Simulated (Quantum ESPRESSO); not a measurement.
## Mo: heat capacity C_V against temperature, fitted and tested on a withheld row

System: Mo, 1 Mo in the cell, space group Im-3m. Cell as run: a = 2.711, b = 2.711, c = 2.711 Å, angles 109.5, 109.5, 109.5°, 1 atoms. From the study “Mo (Im-3m): phonons and their coupling to the electrons”.

Method: DFT PBEsol, scalar-relativistic, plane waves, PseudoDojo norm-conserving pseudopotentials (Quantum ESPRESSO 7.5). Settings shared by all rows: cutoff 80 Ry, 16×16×16 k-mesh, Marzari-Vanderbilt occupations, smearing width 0.02 Ry, 4×4×4 q-mesh, acoustic sum rule “crystal”, DOS mesh 20×20×20. These are harmonic frequencies at zero temperature: anharmonic shifts and linewidths and thermal expansion are left out.

Harmonic thermodynamic functions per atom, summed over the density of states scaled to three modes an atom; melting is ignored.

The table, with one value held back:

```tsv
temperature (K)	heat capacity C_V (J/mol-atom/K)
0	0.00
50	3.72
100	13.53
200	21.12
300	23.13
400	23.90
500	24.27
600	24.47
700	?
800	24.68
900	24.73
1000	24.77
```

What heat capacity C_V should the row at temperature = 700 K hold? Fit a suitable law to the other rows.

**Law.** At high temperature the harmonic heat capacity approaches 3R as C_V = 3R (1 − Θ²/20T² + b/T⁴), a parabola in 1/T², with Θ the second-moment Debye temperature. Only rows above 0.85 × 3R are used. In symbols, C_V = c0 + c1 w + c2 w², w = 10⁴/T², with heat capacity C_V in J/mol-atom/K.

**Fit.** Least squares on 7 rows gives c0 = 24.9416, c1 = -17.1088 and c2 = 7.2317.

```tsv
temperature (K)	w	computed	fit	computed − fit
300	0.11111	23.13	23.130	0.000
400	0.0625	23.90	23.901	-0.001
500	0.04	24.27	24.269	0.001
600	0.027778	24.47	24.472	-0.002
800	0.015625	24.68	24.676	0.004
900	0.012346	24.73	24.731	-0.001
1000	0.01	24.77	24.771	-0.001
```

The intercept, 24.94, stands against 3R = 24.94 J/(mol K). From the linear term, Θ = √(−20 × 10⁴ c1 / c0) = 370 K.

**Prediction.** At temperature = 700 K, w = 0.020408, so the law predicts 24.595 J/mol-atom/K. The computed value is 24.60 J/mol-atom/K, within one unit of its last digit of the prediction. The row lies between fitted rows, so this is an interpolation. The miss is of the size of the rounding of the printed values.

Measured cost of this study's runs, whether or not they are used above (PBEsol, Mo, 1 atom, k-mesh 16×16×16, cutoff 80 Ry, q-mesh 4×4×4), on shared hosts:

| program | run | hardware | wall time |
| --- | --- | --- | --- |
| Quantum ESPRESSO's ph.x | phonons by linear response | 4 MPI ranks of Arm Neoverse V1 | 52 min |
| Quantum ESPRESSO's matdyn.x | phonon density of states, Eliashberg function | 1 thread of Arm Neoverse V1 | 48 s |

Each time is that of one step. Some steps read the files of earlier runs, which need not all be listed here.

[Host names and launcher messages were left out of these logs when they were recorded.]

[Logs are printed without paths, hosts, clocks, repeated set-up lines and the standing remarks that a program may print on its own settings, such as how far it seeks lower states.]

[Hosts, paths, dates, database ids (printed as entryN), source tags and the programs' standing remarks are cut or masked in the printed files.]
